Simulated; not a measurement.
# LuCr2Si2: parallel and opposed starts

A self-consistent run ends on one state, which hangs on the start. Several orders of LuCr2Si2 are therefore started and their energies compared.

Main program and level: unnamed code; PBEsol; plane-wave spin-polarised DFT, collinear, PAW, self-consistent single point; PAW set soft_1.

## (1) Starting point

Symmetry: I4/mmm, No. 139, tetragonal system. The conventional cell has a = 3.809 Å, b = 3.809 Å, c = 10.610 Å, α = 90.00°, β = 90.00°, γ = 90.00°. Nearest to Lu lie 8 Si at 2.95 Å and 8 Cr at 3.27 Å. Cr has 4 Si at 2.39 Å and 4 Cr at 2.69 Å and 4 Lu at 3.27 Å nearest. Nearest to Si lie 4 Cr at 2.39 Å and 1 Si at 2.41 Å and 4 Lu at 2.95 Å. Farther neighbours are not listed.

## (2) Order 1, typed as ferro ++

A self-consistent run from these starting moments shows which magnetic state they lead to.

All moments start parallel, the simplest order.

input.yaml reads:

```yaml
crystal:
  lattice:
    - [-1.90475, 1.90475, 5.304773]
    - [1.90475, -1.90475, 5.304773]
    - [1.90475, 1.90475, -5.304773]
  atoms:
    - { symbol: Lu, position: [0.0, 0.0, 0.0] }
    - { symbol: Cr, position: [0.75, 0.25, 0.5], spin: 2.5 }
    - { symbol: Cr, position: [0.25, 0.75, 0.5], spin: 2.5 }
    - { symbol: Si, position: [0.613472, 0.613472, 0.0] }
    - { symbol: Si, position: [0.386528, 0.386528, 0.0] }
magnetization:
  spin_polarized: true
kpoints:
  mp_grid: { grid: [14, 14, 14] }
hamiltonian:
  xc: pbesol
  pseudopotentials: { kind: paw, paw: { folder: soft_1 }, xc_functional: pbe }
scf:
  occupations: { method: fermi_dirac, width: 0.1 }
  lower_state_search: "off"
checkpoint:
  write: ground.run
  compress: false
  write_wavefunctions: false
  write_every: 100000
```

Started as:

```console
$ dft run input.yaml --threads 4 --pin off --max-ram 8192MiB --backend cpu --events-out ev --progress --plain --runs-dir out
```

Numbers of over 12 decimals in the logs are rounded to 6 here.

Output:

```text
basis.fft_grid_basis auto: the FFT boxes are laid along the combinations [[1, 0, 1], [0, 1, 1], [0, 0, 1]] of the cell's own vectors, 3.809, 3.809 and 5.950 Å long. The dense box has 27×27×40 points. Along the cell's own vectors, as sized, it would have 40×40×40, 2.19 times as many. Of the 16 symmetry operations that the crystal satisfies within crystal.symmetry.tolerance (time reversal apart; of a slab, those that k [...]
Engine: dft, aarch64-unknown-linux-gnu
Pseudopotentials: kind: paw
Pseudopotential: Lu, paw, valence charge 25, recommended cutoff 420 eV (normal), soft_1/Lu.paw
Pseudopotential: Cr, paw, valence charge 14, recommended cutoff 420 eV (normal), soft_1/Cr.paw
Pseudopotential: Si, paw, valence charge 4, recommended cutoff 420 eV (normal), soft_1/Si.paw
Functional definition: PBEsol
  exchange = pbesol_x
  correlation = pbesol_c
Crystal: 5 atoms, lattice volume = 76.984 Å³
Basis set: ecut = 420 eV, 1501 PW (Γ), FFT grids on a1+a3, a2+a3, a3
Bands: 40, of which v1, the nominal top of the filled ones, is band 31 counted from 1 (30 counted from 0)
Symmetry: 16 space group operations
Space group: I4/mmm (ITA 139), of the structure as read, at distance tolerance 4.3e-5 Å
Magnetic group: BNS 139.531 (UNI 1191), of the structure as read, at distance tolerance 4.3e-5 Å
k-points: 244 of 2744
Non-local potential: Lu, projectors of the file, l = 0: 3, l = 1: 2, l = 2: 2, l = 3: 3
Non-local potential: Cr, projectors of the file, l = 0: 3, l = 1: 2, l = 2: 3, l = 3: 1
Non-local potential: Si, projectors of the file, l = 0: 2, l = 1: 2, l = 2: 1
PAW form: soft (Blöchl's): semilocal exchange-correlation on the pseudo side does not see the compensation charge
PAW frozen core: Lu, regenerated for the run's functional, and the local potential with it (the file was generated under x = pbe(κ = 0.804, μ = 0.219515), c = pbe(β = 0.066725))
PAW frozen core: Cr, regenerated for the run's functional, and the local potential with it (the file was generated under x = pbe(κ = 0.804, μ = 0.219515), c = pbe(β = 0.066725))
PAW frozen core: Si, regenerated for the run's functional, and the local potential with it (the file was generated under x = pbe(κ = 0.804, μ = 0.219515), c = pbe(β = 0.066725))
PAW one-centre angular grid: Lu, 590 points (default); XC on 64 Gauss nodes
PAW one-centre angular grid: Cr, 590 points (default); XC on 64 Gauss nodes
PAW one-centre angular grid: Si, 110 points (default); XC on 64 Gauss nodes
Initial density: superposition of atomic densities (chi_scale 0.1, normalization cell, long waves kept (reshape's long-wave potential 0.01 eV rms))
Starting moments: Σ|m| = 5 μB on 2 of 5 sites
Initial wavefunctions: pseudopotential atomic-orbital guess
Functional: x = pbesol(κ = 0.804, μ = 0.123457), c = pbesol(β = 0.046)
SCF iter   1: F=—  HF=-22565.175857 eV  |F-HF|=—  |Δ(HF+E_count)|=         —  Δρ=2.39e-1 (↑2.39e-1 ↓4.84e-2)  dr2=8.11e1  dr2_m=7.85e0  M=1.336 μB ∫|m|=1.697 μB  β_m=0.30  ethr=3.10e-3  ⟨swp⟩=8.6  Hψ=98446  notcnv=0
preconditioner: auto → Kerker (q_TF=auto, 2.624 Å⁻¹)  [metal: Δε(μ)=0.002 eV  Ē_g=7.737 eV  σ=0.100 eV  W_gap=0.01  n_scr=32 (ndim 8)  ℏωp=25.7 eV  f_vac=0.000  D(μ)=3.72/eV (n_scr^D=32)]
spin=Collinear: Kerker preconditioning applied to the charge; magnetization (m = ρ↑ − ρ↓) channel mixes plain (no charge-response kernel on spin).
SCF iter   2: F=—  HF=-22555.766797 eV  |F-HF|=—  |Δ(HF+E_count)|=    9.41e0  Δρ=4.52e-2 (↑4.52e-2 ↓3.88e-2)  dr2=1.05e0  dr2_m=9.78e-1  M=2.531 μB ∫|m|=2.964 μB  β_m=0.30  ethr=3.10e-3  ⟨swp⟩=5.3  Hψ=67545  notcnv=0  defer=235
SCF iter   3: F=—  HF=-22555.620981 eV  |F-HF|=—  |Δ(HF+E_count)|=   1.46e-1  Δρ=3.28e-2 (↑3.28e-2 ↓3.26e-2)  dr2=4.59e-1  dr2_m=6.19e-1  M=2.382 μB ∫|m|=2.832 μB  β_m=0.30  ethr=1.71e-3  ⟨swp⟩=3.8  Hψ=38008  notcnv=0  defer=293
SCF iter   4: F=—  HF=-22555.590143 eV  |F-HF|=—  |Δ(HF+E_count)|=   3.08e-2  Δρ=2.62e-2 (↑2.04e-2 ↓2.62e-2)  dr2=1.51e-1  dr2_m=3.77e-1  M=2.280 μB ∫|m|=2.745 μB  β_m=0.30  ethr=7.53e-4  ⟨swp⟩=4.1  Hψ=44520  notcnv=0  defer=296
SCF iter   5: F=—  HF=-22555.631375 eV  |F-HF|=—  |Δ(HF+E_count)|=   4.12e-2  Δρ=2.12e-2 (↑1.93e-2 ↓2.12e-2)  dr2=5.14e-2  dr2_m=2.86e-1  M=2.132 μB ∫|m|=2.591 μB  β_m=0.30  ethr=2.48e-4  ⟨swp⟩=2.0  Hψ=31351  notcnv=0  defer=290
SCF iter   6: F=—  HF=-22555.638075 eV  |F-HF|=—  |Δ(HF+E_count)|=   6.70e-3  Δρ=1.77e-2 (↑1.62e-2 ↓1.77e-2)  dr2=2.97e-3  dr2_m=2.03e-1  M=2.026 μB ∫|m|=2.473 μB  β_m=0.30  ethr=8.43e-5  ⟨swp⟩=2.7  Hψ=43018  notcnv=0  defer=293
SCF iter   7: F=—  HF=-22555.665051 eV  |F-HF|=—  |Δ(HF+E_count)|=   2.70e-2  Δρ=1.70e-2 (↑1.70e-2 ↓1.40e-2)  dr2=9.88e-3  dr2_m=1.69e-1  M=1.903 μB ∫|m|=2.331 μB  β_m=0.30  ethr=4.87e-6  ⟨swp⟩=2.7  Hψ=41526  notcnv=0  defer=293
SCF iter   8: F=—  HF=-22555.684048 eV  |F-HF|=—  |Δ(HF+E_count)|=   1.90e-2  Δρ=1.33e-2 (↑1.33e-2 ↓1.28e-2)  dr2=6.58e-4  dr2_m=1.20e-1  M=1.826 μB ∫|m|=2.238 μB  β_m=0.30  ethr=4.87e-6  ⟨swp⟩=2.0  Hψ=31435  notcnv=0  defer=296
Mixer restart at iter 8: flushing history
spin-set hold released at iteration 8 (site moments contracting): the magnetisation degrees of freedom join the quasi-Newton model from the next iteration; the mixer history was flushed
SCF iter   9: F=—  HF=-22555.698077 eV  |F-HF|=—  |Δ(HF+E_count)|=   1.40e-2  Δρ=1.20e-2 (↑1.20e-2 ↓1.10e-2)  dr2=1.80e-3  dr2_m=9.29e-2  M=1.747 μB ∫|m|=2.141 μB  β_m=0.31  ethr=1.08e-6  ⟨swp⟩=2.5  Hψ=36127  notcnv=0  defer=258
[...]
SCF iter  12: F=—  HF=-22555.748309 eV  |F-HF|=—  |Δ(HF+E_count)|=   2.42e-3  Δρ=9.92e-4 (↑7.79e-4 ↓9.92e-4)  dr2=3.97e-4  dr2_m=4.57e-4  M=1.199 μB ∫|m|=1.403 μB  β_m=0.86  ethr=1.08e-6  ⟨swp⟩=2.4  Hψ=36854  notcnv=0  defer=136
SCF iter  13: F=—  HF=-22555.749482 eV  |F-HF|=—  |Δ(HF+E_count)|=   1.17e-3  Δρ=4.34e-4 (↑4.34e-4 ↓2.82e-4)  dr2=2.31e-4  dr2_m=4.30e-5  M=1.137 μB ∫|m|=1.305 μB  β_m=0.67  ethr=6.51e-7  ⟨swp⟩=3.2  Hψ=44733  notcnv=0  defer=131
SCF iter  14: F=—  HF=-22555.749320 eV  |F-HF|=—  |Δ(HF+E_count)|=   1.62e-4  Δρ=2.35e-4 (↑2.35e-4 ↓1.19e-4)  dr2=5.47e-5  dr2_m=1.58e-5  M=1.129 μB ∫|m|=1.294 μB  β_m=0.76  ethr=3.79e-7  ⟨swp⟩=3.0  Hψ=39086  notcnv=0  defer=132
SCF iter  15: F=—  HF=-22555.749338 eV  |F-HF|=—  |Δ(HF+E_count)|=   1.79e-5  Δρ=9.48e-5 (↑9.48e-5 ↓8.60e-5)  dr2=3.48e-5  dr2_m=9.47e-7  M=1.120 μB ∫|m|=1.281 μB  β_m=0.81  ethr=8.97e-8  ⟨swp⟩=2.8  Hψ=38473  notcnv=0  defer=132
SCF iter  16: F=—  HF=-22555.749337 eV  |F-HF|=—  |Δ(HF+E_count)|=   1.16e-6  Δρ=2.05e-5 (↑2.05e-5 ↓1.23e-5)  dr2=1.04e-6  dr2_m=6.72e-8  M=1.122 μB ∫|m|=1.283 μB  β_m=0.82  ethr=5.70e-8  ⟨swp⟩=1.8  Hψ=24824  notcnv=0  defer=132
SCF iter  17: F=—  HF=-22555.749337 eV  |F-HF|=—  |Δ(HF+E_count)|=   5.13e-8  Δρ=1.16e-5 (↑1.16e-5 ↓4.78e-6)  dr2=1.65e-7  dr2_m=1.85e-8  M=1.122 μB ∫|m|=1.282 μB  β_m=0.91  ethr=1.71e-9  ⟨swp⟩=2.5  Hψ=37434  notcnv=0  defer=132
SCF iter  18: F=—  HF=-22555.749337 eV  |F-HF|=—  |Δ(HF+E_count)|=   1.91e-8  Δρ=7.26e-6 (↑4.59e-6 ↓7.26e-6)  dr2=1.39e-7  dr2_m=2.49e-9  M=1.122 μB ∫|m|=1.282 μB  β_m=0.80  ethr=1.64e-10  ⟨swp⟩=9.1  Hψ=96748  notcnv=0
iter 19 did not close the SCF: its close was put off for a magnetic moment that had not settled (scf_convergence_deferred on its scf_iter line)
SCF iter  19: F=-22555.749337 eV  HF=-22555.749337 eV  |F-HF|=1.43e-8  |Δ(HF+E_count)|=   7.18e-9  Δρ=3.31e-6 (↑3.31e-6 ↓9.16e-7)  dr2=1.30e-8  dr2_m=1.76e-9  M=1.122 μB ∫|m|=1.283 μB  β_m=0.80  ethr=1.64e-10  ⟨swp⟩=2.4  Hψ=55548  notcnv=0
SCF iter  20: F=-22555.749337 eV  HF=-22555.749337 eV  |F-HF|=2.31e-9  |Δ(HF+E_count)|=   1.22e-9  Δρ=1.55e-6 (↑1.55e-6 ↓4.99e-7)  dr2=2.73e-9  dr2_m=3.38e-10  M=1.122 μB ∫|m|=1.283 μB  ethr=2.14e-11  ⟨swp⟩=2.4  Hψ=59994  notcnv=0
SCF 1 converged in 20 iterations: F = -22555.749337 eV  dr2 = 2.73e-9
  greatest PAW one-centre occupation: 1.000 electrons in one spin orbital (limit 2), on the Cr atom at site 2 (counted from 0), in its partial waves of l = 0
SCF converged after 20 iterations
Magnetization: 1.1221 μB (31.0610 up, 29.9390 down)
Absolute magnetization: 1.2834 μB (∫|ρ↑−ρ↓|, with the PAW one-centre terms)
Spin contamination: 0.0291 ħ² per cell (⟨S²⟩ above its minimum at these occupations)
Per-site moments (μB) at R_I (Å): [(-0.015824, 1.217084), (0.532380, 0.987093), (0.532380, 0.987093), (-0.010942, 0.987093), (-0.010942, 0.987093)]
Free energy (F): -22555.749337 eV
Harris-Foulkes:  -22555.749337 eV  (|F-HF|=2.31e-9)
Internal energy: -22555.600573 eV  (E = F + TS)
E sigma→0 (E₀):  -22555.674955 eV
Entropy (-TS):   -0.148764 eV (-29.753 meV/atom)
Fermi energy:    14.535586 eV
--- Per-component energies (eV) ---
  E_band       = -318.350541
  E_kinetic    = 1111.933172
  E_local      = -9978.377585  (includes V_loc(G=0)·N_el)
  E_nonlocal   = 818.017086
  E_hartree    = 4321.747493
  E_xc         = -552.274645
  E_vxc        = -646.973097  (∫ρ·V_xc dr)
  E_paw        = -10677.453458  (= ΣΔE_a)
  E_vpaw       = -266.443719  (= ΣTr[D̂ρ^β])
  E_aug_tail   = 0.001922  (compensation charges beyond the density's cutoff)
  E_ewald      = -7600.769563
  E_core_change = 1.575006  (= ΣΔE_core)
  E_smearing   = -0.148764  (= −TS)
  E_closure    = -0.000000  (closes the sum)
  Σ components = -22555.749337   (vs F -22555.749337, Δ=0.00e0)
```

Elapsed: 37 s, on 4 threads of Arm Neoverse V2, shared host; peak memory 1.1 GiB.

In the SCF lines HF is the Harris–Foulkes energy and dr2 the Hartree energy of the density residual, in eV; the loop may stop once dr2 is under the threshold and the program's other checks hold. Hψ counts applications of the Hamiltonian.

Site moment by atom:

```csv
atom,site moment (μB)
Lu1,-0.016
Cr2,0.532
Cr3,0.532
Si4,-0.011
Si5,-0.011
```

The run ends ferromagnetic, with moments up to 0.532 μB.

## (3) Run 2 (antiferro +−)

Opposed moments come next; the k mesh has the same density, so that energies compare.

Edit input.yaml of step 2 so:

```diff
@@ -8,3 +8,3 @@
     - { symbol: Cr, position: [0.75, 0.25, 0.5], spin: 2.5 }
-    - { symbol: Cr, position: [0.25, 0.75, 0.5], spin: 2.5 }
+    - { symbol: Cr, position: [0.25, 0.75, 0.5], spin: -2.5 }
     - { symbol: Si, position: [0.613472, 0.613472, 0.0] }
```

Output:

```text
[...]
Crystal: 5 atoms, lattice volume = 76.984 Å³
Basis set: ecut = 420 eV, 1501 PW (Γ), FFT grids on a1+a3, a2+a3, a3
Bands: 40, of which v1, the nominal top of the filled ones, is band 31 counted from 1 (30 counted from 0)
Symmetry: 8 space group operations
[...]
k-points: 244 of 2744 (time reversal used)
[...]
Starting moments: Σ|m| = 5 μB on 2 of 5 sites
Starting magnetic order: antiferromagnet; an inversion exchanges its spin sublattices: spin-degenerate at every k-point
[...]
SCF iter   1: F=—  HF=-22565.516729 eV  |F-HF|=—  |Δ(HF+E_count)|=         —  Δρ=1.64e-1 (↑1.64e-1 ↓1.64e-1)  dr2=7.72e1  dr2_m=6.28e0  M=-0.000 μB ∫|m|=2.169 μB  β_m=0.30  ethr=3.10e-3  ⟨swp⟩=8.6  Hψ=101432  notcnv=0
[...]
SCF iter  17: F=-22555.907256 eV  HF=-22555.907256 eV  |F-HF|=7.32e-8  |Δ(HF+E_count)|=   3.92e-9  Δρ=4.25e-6 (↑4.12e-6 ↓4.25e-6)  dr2=6.47e-8  dr2_m=1.23e-9  M=-0.000 μB ∫|m|=3.768 μB  ethr=1.64e-10  ⟨swp⟩=8.0  Hψ=110626  notcnv=0
SCF 1 converged in 17 iterations: F = -22555.907256 eV  dr2 = 6.47e-8
[...]
SCF converged after 17 iterations
Magnetization: -0.0000 μB (30.5000 up, 30.5000 down)
Absolute magnetization: 3.7712 μB (∫|ρ↑−ρ↓|, with the PAW one-centre terms)
[...]
Per-site moments (μB) at R_I (Å): [(-3.6779763483225925e-7, 1.217084), (1.546941, 0.987093), (-1.546958, 0.987093), (2.49868498753859e-7, 0.987093), (2.49868498852605e-7, 0.987093)]
Free energy (F): -22555.907256 eV
[...]
Internal energy: -22555.828203 eV  (E = F + TS)
E sigma→0 (E₀):  -22555.867729 eV
Entropy (-TS):   -0.079053 eV (-15.811 meV/atom)
Fermi energy:    14.531779 eV
[...]
```

It took 56 s on 4 threads; peak memory 1.2 GiB; 3.7 min of CPU time.

Site moment by atom:

```csv
atom,site moment (μB)
Lu1,0.00
Cr2,1.55
Cr3,-1.55
Si4,0.00
Si5,0.00
```

The run ends antiferromagnetic, with moments up to 1.55 μB, 31.6 meV an atom below the first run in free energy.

## (4) Start 3: antiferro q=(0,1/2,0) +−+−

Wavevectors q are in fractions of the reciprocal vectors of the first cell as typed.

The cell is doubled to 10 atoms to hold this order.

input.yaml, the sections that differ from step 3:

```yaml
crystal:
  lattice:
    - [-1.90475, 1.90475, 5.304773]
    - [3.8095, -3.8095, 10.609546]
    - [1.90475, 1.90475, -5.304773]
  atoms:
    - { symbol: Lu, position: [0.0, 0.0, 0.0] }
    - { symbol: Lu, position: [0.0, 0.5, 0.0] }
    - { symbol: Cr, position: [0.75, 0.125, 0.5], spin: 2.5 }
    - { symbol: Cr, position: [0.75, 0.625, 0.5], spin: -2.5 }
    - { symbol: Cr, position: [0.25, 0.375, 0.5], spin: 2.5 }
    - { symbol: Cr, position: [0.25, 0.875, 0.5], spin: -2.5 }
    - { symbol: Si, position: [0.613472, 0.306736, 0.0] }
    - { symbol: Si, position: [0.613472, 0.806736, 0.0] }
    - { symbol: Si, position: [0.386528, 0.193264, 0.0] }
    - { symbol: Si, position: [0.386528, 0.693264, 0.0] }
kpoints:
  mp_grid: { grid: [14, 7, 14] }
# magnetization, hamiltonian, scf, checkpoint: as in step 3
```

Output:

```text
[...]
Crystal: 10 atoms, lattice volume = 153.969 Å³
Basis set: ecut = 420 eV, 3009 PW (Γ), FFT grids on a1+a3, a2+2a3, a3
Bands: 80, of which v1, the nominal top of the filled ones, is band 61 counted from 1 (60 counted from 0)
Symmetry: 4 space group operations
[...]
k-points: 372 of 1372
[...]
Starting moments: Σ|m| = 10 μB on 4 of 10 sites
[...]
Free energy (F): -45111.469090 eV
[...]
Internal energy: -45111.138924 eV  (E = F + TS)
E sigma→0 (E₀):  -45111.304007 eV
Entropy (-TS):   -0.330165 eV (-33.017 meV/atom)
Fermi energy:    14.556065 eV
[...]
[key lines of the parts left out:]
SCF converged after 21 iterations
Magnetization: 0.0000 μB (61.0000 up, 61.0000 down)
```

Wall time 3 min (4 threads); peak memory 4.3 GiB; 12 min of CPU time.

Site moment by atom:

```csv
atom,site moment (μB)
Lu1,0.000
Lu2,0.000
Cr3,0.510
Cr4,-0.510
Cr5,0.510
Cr6,-0.510
Si7,-0.006
Si8,0.006
Si9,-0.006
Si10,0.006
```

The run ends antiferromagnetic, with moments up to 0.510 μB, 2.96 meV an atom above the first run in free energy.

(Part 1 of 2 ends here.)

[Logs and program files are shortened in this print: banners, set-up blocks, solver, clock and traceback lines can be left out without a mark of their own.]

[Logs are printed without paths, hosts, clocks, repeated set-up lines and the standing remarks that a program may print on its own settings, such as how far it seeks lower states.]

[Hosts, paths, dates, database ids (printed as entryN), source tags and the programs' standing remarks are cut or masked in the printed files.]

[Where a cell is said to come from a database of computed structures, the database is the Materials Project.]
